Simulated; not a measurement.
## Magnetic state of Ni3Pt from several starts

Does Ni3Pt prefer parallel or opposed moments?

Program: an electronic-structure code. Level of theory: r²SCAN; plane-wave spin-polarised DFT, collinear, default PAW files, self-consistent single point. Results are calculated unless marked as measured.

Report form: the programs' logs are mostly left out.

## 1. Set-up

Symmetry: Pm-3m, No. 221, cubic system. Conventional cell: a = 3.625 Å, b = 3.625 Å, c = 3.625 Å, α = 90.00°, β = 90.00°, γ = 90.00°. Ni has 8 Ni at 2.56 Å and 4 Pt at 2.56 Å nearest. Nearest to Pt lie 12 Ni at 2.56 Å. Farther neighbours are not listed.

## 2. Run 1 (ferro +++)

The density is converged from the given moments; the state reached depends on that start.

All moments start parallel, the simplest order.

The input, input.yaml:

```yaml
crystal:
  lattice:
    - [3.62456679, 0.0, 0.0]
    - [0.0, 3.62456679, 0.0]
    - [0.0, 0.0, 3.62456679]
  atoms:
    - { symbol: Ni, position: [0.5, 0.0, 0.5], spin: 1.0 }
    - { symbol: Ni, position: [0.0, 0.5, 0.5], spin: 1.0 }
    - { symbol: Ni, position: [0.5, 0.5, 0.0], spin: 1.0 }
    - { symbol: Pt, position: [0.0, 0.0, 0.0] }
magnetization:
  spin_polarized: true
kpoints:
  mp_grid: { grid: [10, 10, 10] }
hamiltonian:
  xc: r2scan
scf:
  occupations: { method: fermi_dirac, width: 0.1 }
  lower_state_search: "off"
checkpoint:
  write: ground.run
  compress: false
  write_wavefunctions: false
  write_every: 100000
output:
  write_density: true
  write_potential: true
  elf: true
  volumetric_format: npy
```

Launch:

```bash
dft run input.yaml --threads 2 --pin off --max-ram 5120MiB --backend cpu --events-out ev --progress --plain --runs-dir out
```

The job ended after 40 s (2 threads of Arm Neoverse V1, shared host; peak memory 0.55 GiB; 77 s of CPU time).

Site moment by atom:

```
atom  site moment (μB)
 Ni1             0.899
 Ni2             0.899
 Ni3             0.899
 Pt4             0.356
```

The run ends ferromagnetic, with moments up to 0.899 μB.

Spin density in the ac plane at fractional y = 0.000, with atoms of Ni and Pt within 0.2 Å of it.

Ten even steps from '0' (0.0 e/Å³) to '9' (3.3 e/Å³), each cell a mean:
```
00000000000000
00000000000000
00000000000000
00000000000000
00000000000000
00000134200000
00000169400000
00000146300000
00000011100000
00000000000000
00000000000000
00000000000000
00000000000000
00000000000000
```
Columns run along a (3.6 Å), rows up along c (3.6 Å). Atoms in or near the plane, at fractional coordinates: Ni at (0.50, 0.50), Pt at (0.00, 0.00).

Valence density in the ac plane at fractional y = 0.000, with atoms of Ni and Pt within 0.2 Å of it. It is the smooth field of the valence electrons, not physical close to the nuclei.

Ten steps, logarithmic in the rise over the least value, from '0' (0 e/Å³) to '9' (51 e/Å³), each cell a mean:
```
66531000001356
55421000001245
43210000000123
11100122110011
00001345421000
00002578741000
00003699852000
00002589742000
00001356531000
11100123210011
32210000000123
55321000001245
66521000001356
66531000001456
```
Columns run along a (3.6 Å), rows up along c (3.6 Å). Atoms in or near the plane, at fractional coordinates: Ni at (0.50, 0.50), Pt at (0.00, 0.00).

ELF in the ac plane at fractional y = 0.000, with atoms of Ni and Pt within 0.2 Å of it. It is the smooth field of the valence electrons, not physical close to the nuclei.

Values, 14 rows by 14 columns, each cell a mean:
```
0.68 0.67 0.61 0.44 0.31 0.26 0.21 0.20 0.22 0.27 0.33 0.51 0.64 0.67
0.66 0.62 0.52 0.37 0.30 0.26 0.21 0.19 0.22 0.27 0.30 0.41 0.55 0.64
0.54 0.49 0.39 0.32 0.29 0.22 0.17 0.16 0.18 0.24 0.30 0.33 0.41 0.51
0.34 0.32 0.30 0.29 0.22 0.17 0.20 0.23 0.19 0.18 0.24 0.30 0.30 0.33
0.26 0.27 0.27 0.22 0.18 0.21 0.31 0.35 0.28 0.19 0.18 0.24 0.27 0.27
0.22 0.23 0.21 0.17 0.21 0.31 0.47 0.54 0.42 0.28 0.19 0.18 0.22 0.22
0.20 0.20 0.18 0.17 0.25 0.40 0.60 0.68 0.54 0.35 0.23 0.16 0.19 0.20
0.21 0.21 0.20 0.17 0.22 0.35 0.52 0.60 0.47 0.31 0.20 0.17 0.21 0.21
0.25 0.26 0.26 0.20 0.18 0.24 0.35 0.40 0.31 0.21 0.17 0.22 0.26 0.26
0.32 0.31 0.30 0.27 0.21 0.18 0.22 0.25 0.21 0.18 0.22 0.29 0.30 0.31
0.48 0.43 0.35 0.31 0.27 0.20 0.17 0.17 0.17 0.22 0.29 0.32 0.37 0.44
0.65 0.60 0.49 0.35 0.30 0.26 0.20 0.18 0.21 0.27 0.30 0.39 0.52 0.61
0.68 0.67 0.60 0.43 0.31 0.26 0.21 0.20 0.23 0.27 0.32 0.49 0.62 0.67
0.67 0.68 0.65 0.48 0.32 0.25 0.21 0.20 0.22 0.26 0.34 0.54 0.66 0.68
```
Columns run along a (3.6 Å), rows up along c (3.6 Å). Atoms in or near the plane, at fractional coordinates: Ni at (0.50, 0.50), Pt at (0.00, 0.00).

## 3. Run 2 (antiferro q=(0,0,1/2) +−+−+−)

Wavevectors q are in fractions of the reciprocal vectors of the first cell as typed.

Opposed moments come next; the k mesh has the same density, so that energies compare.

The cell is doubled to 8 atoms to hold this order.

input.yaml, the sections that differ from step 2:

```yaml
crystal:
  lattice:
    - [3.62456679, 0.0, 0.0]
    - [0.0, 3.62456679, 0.0]
    - [0.0, 0.0, 7.24913358]
  atoms:
    - { symbol: Ni, position: [0.5, 0.0, 0.25], spin: 1.0 }
    - { symbol: Ni, position: [0.5, 0.0, 0.75], spin: -1.0 }
    - { symbol: Ni, position: [0.0, 0.5, 0.25], spin: 1.0 }
    - { symbol: Ni, position: [0.0, 0.5, 0.75], spin: -1.0 }
    - { symbol: Ni, position: [0.5, 0.5, 0.0], spin: 1.0 }
    - { symbol: Ni, position: [0.5, 0.5, 0.5], spin: -1.0 }
    - { symbol: Pt, position: [0.0, 0.0, 0.0] }
    - { symbol: Pt, position: [0.0, 0.0, 0.5] }
kpoints:
  mp_grid: { grid: [10, 10, 5] }
# magnetization, hamiltonian, scf, checkpoint: as in step 2
# output: removed
```

Elapsed: 3.7 min, on 2 threads; peak memory 1.1 GiB; 7.2 min of CPU time.

Site moment by atom:

```
atom  site moment (μB)
 Ni1             0.751
 Ni2            -0.751
 Ni3             0.751
 Ni4            -0.751
 Ni5             0.000
 Ni6             0.000
 Pt7             0.000
 Pt8             0.000
```

The run ends antiferromagnetic, with moments up to 0.751 μB; some typed moments fell under 0.15 μB, 58.3 meV an atom above the first run in free energy.

## 4. Start 3: antiferro q=(0,0,1/2) +−−++−

The cell is doubled to 8 atoms to hold this order.

Changes to input.yaml since step 3:

```diff
@@ -8,4 +8,4 @@
     - { symbol: Ni, position: [0.5, 0.0, 0.75], spin: -1.0 }
-    - { symbol: Ni, position: [0.0, 0.5, 0.25], spin: 1.0 }
-    - { symbol: Ni, position: [0.0, 0.5, 0.75], spin: -1.0 }
+    - { symbol: Ni, position: [0.0, 0.5, 0.25], spin: -1.0 }
+    - { symbol: Ni, position: [0.0, 0.5, 0.75], spin: 1.0 }
     - { symbol: Ni, position: [0.5, 0.5, 0.0], spin: 1.0 }
```

Wall time 4.1 min (2 threads); peak memory 1.1 GiB; 8 min of CPU time.

Site moment by atom:

```
atom  site moment (μB)
 Ni1             0.702
 Ni2            -0.702
 Ni3            -0.702
 Ni4             0.702
 Ni5             0.000
 Ni6             0.000
 Pt7             0.000
 Pt8             0.000
```

The run ends antiferromagnetic, with moments up to 0.702 μB; some typed moments fell under 0.15 μB, 62.6 meV an atom above the first run in free energy.

## 5. Order 4, typed as antiferro q=(0,1/2,1/2) +−+−+−

This order needs a doubled cell of 8 atoms.

This run holds the same structure in another cell (b 3.625 → 7.249 Å, c 7.249 → 5.126 Å, α 90.0 → 45.0°).

input.yaml, the sections that differ from step 4:

```yaml
crystal:
  lattice:
    - [3.62456679, 0.0, 0.0]
    - [0.0, 7.24913358, 0.0]
    - [0.0, 3.62456679, 3.62456679]
  atoms:
    - { symbol: Ni, position: [0.5, 0.75, 0.5], spin: 1.0 }
    - { symbol: Ni, position: [0.5, 0.25, 0.5], spin: -1.0 }
    - { symbol: Ni, position: [0.0, 0.0, 0.5], spin: 1.0 }
    - { symbol: Ni, position: [0.0, 0.5, 0.5], spin: -1.0 }
    - { symbol: Ni, position: [0.5, 0.25, 0.0], spin: 1.0 }
    - { symbol: Ni, position: [0.5, 0.75, 0.0], spin: -1.0 }
    - { symbol: Pt, position: [0.0, 0.0, 0.0] }
    - { symbol: Pt, position: [0.0, 0.5, 0.0] }
kpoints:
  mp_grid: { grid: [10, 5, 10] }
# magnetization, hamiltonian, scf, checkpoint: as in step 4
```

It took 6.3 min on 2 threads; peak memory 1.5 GiB.

Residual by cycle:

cycle, log10 residual and a bar from the least value:
```
        1        2.0 ##############################
        4       -0.4 #####################
        6       -0.8 ####################
        9       -2.2 ###############
       12       -2.4 ##############
       15       -2.8 ############
       17       -3.7 #########
       20       -3.6 #########
       23       -3.8 #########
       26       -4.6 ######
       28       -5.5 ##
       31       -6.2
```

The run was cut off at its time limit.

After 31 cycles the residual stands at 6.8e-7.

## 6. Run 5 (antiferro q=(1/2,1/2,1/2) +−+−+−)

The cell is doubled to 8 atoms to hold this order.

This run holds the same structure in another cell (a 3.625 → 7.249 Å, b 3.625 → 5.126 Å, c 7.249 → 5.126 Å, α 90.0 → 60.0°, β 90.0 → 45.0°, γ 90.0 → 45.0°).

input.yaml, the sections that differ from step 5:

```yaml
crystal:
  lattice:
    - [7.24913358, 0.0, 0.0]
    - [3.62456679, 3.62456679, 0.0]
    - [3.62456679, 0.0, 3.62456679]
  atoms:
    - { symbol: Ni, position: [0.0, 0.0, 0.5], spin: 1.0 }
    - { symbol: Ni, position: [0.5, 0.0, 0.5], spin: -1.0 }
    - { symbol: Ni, position: [0.5, 0.5, 0.5], spin: 1.0 }
    - { symbol: Ni, position: [0.0, 0.5, 0.5], spin: -1.0 }
    - { symbol: Ni, position: [0.0, 0.5, 0.0], spin: 1.0 }
    - { symbol: Ni, position: [0.5, 0.5, 0.0], spin: -1.0 }
    - { symbol: Pt, position: [0.0, 0.0, 0.0] }
    - { symbol: Pt, position: [0.5, 0.0, 0.0] }
kpoints:
  mp_grid: { grid: [5, 10, 10] }
# magnetization, hamiltonian, scf, checkpoint: as in step 5
```

Elapsed: 81 s, on 2 threads; peak memory 1.2 GiB.

The run ends antiferromagnetic, with moments up to 0.593 μB, 61.5 meV an atom above the first run in free energy.

## 7. Order 6, typed as ferri ++−

input.yaml, the sections that differ from step 6:

```yaml
crystal:
  lattice:
    - [3.62456679, 0.0, 0.0]
    - [0.0, 3.62456679, 0.0]
    - [0.0, 0.0, 3.62456679]
  atoms:
    - { symbol: Ni, position: [0.5, 0.0, 0.5], spin: 1.0 }
    - { symbol: Ni, position: [0.0, 0.5, 0.5], spin: 1.0 }
    - { symbol: Ni, position: [0.5, 0.5, 0.0], spin: -1.0 }
    - { symbol: Pt, position: [0.0, 0.0, 0.0] }
kpoints:
  mp_grid: { grid: [10, 10, 10] }
# magnetization, hamiltonian, scf, checkpoint: as in step 6
```

Run time: 1.9 min. Hardware: 2 threads; peak memory 0.75 GiB; 3.7 min of CPU time.

The run ends ferromagnetic, with moments up to 0.899 μB; some typed moments turned over.

## 8. Energies of the orders

Lowest of the starts tried; no proof of the ground state; «order kept» is no where a typed moment turned over or fell under 0.15 μB. Ranking, by row:

```
                     typed order        final state  order kept  energy over the lowest (meV an atom)  energy (meV a magnetic atom)  largest moment (μB)  net moment (μB a cell)  atoms
                       ferro +++      ferromagnetic         yes                                     0                             0                0.899                   2.845      4
                       ferri ++-      ferromagnetic          no                                     0                             0                0.899                   2.845      4
    antiferro q=(0,0,1/2) +-+-+-  antiferromagnetic          no                                 58.34                         77.79                0.751                       0      8
antiferro q=(1/2,1/2,1/2) +-+-+-  antiferromagnetic         yes                                 61.46                         81.95                0.593                       0      8
    antiferro q=(0,0,1/2) +--++-  antiferromagnetic          no                                 62.56                         83.41                0.702                       0      8
```

## 9. Summary of results

| Item | Value |
| --- | --- |
| lowest state found | ferromagnetic (typed ferro +++) |
| largest site moment in that state | 0.899 μB |
| net moment a cell in that state | 2.85 μB |
| next state | antiferromagnetic, 77.8 meV a magnetic atom higher |

In words: Of the runs that finished, the ferromagnetic state from the start «ferro +++» lies lowest, with moments up to 0.899 μB, 78 meV a magnetic atom below the next, an antiferromagnetic state. 3 of 5 starts lost or turned typed moments, so their energies belong to the state reached, not the one typed. Not in the ranking, since the run did not finish: «antiferro q=(0,1/2,1/2) +−+−+−».

To bear in mind: Only free energies at a smearing of 0.1 eV are compared; with states at the Fermi level the differences shift at zero width. Only the starts of this study were tried, which is no proof of the ground state: further patterns and wavevectors are not in the ranking. The cell is a computed entry of a database, at its computed volume; whether it is the phase that this substance takes at low temperature was not checked, so the results belong to this structure alone. The self-consistent state leaves out spin–orbit coupling, though moments sit on 4d or 5d atoms. The program's own search for lower states was off in the run that this rests on.

[Logs and program files are shortened in this print: banners, set-up blocks, solver, clock and traceback lines can be left out without a mark of their own.]

[Logs are printed without paths, hosts, clocks, repeated set-up lines and the standing remarks that a program may print on its own settings, such as how far it seeks lower states.]

[Hosts, paths, dates, database ids (printed as entryN), source tags and the programs' standing remarks are cut or masked in the printed files.]

[Where a cell is said to come from a database of computed structures, the database is the Materials Project.]
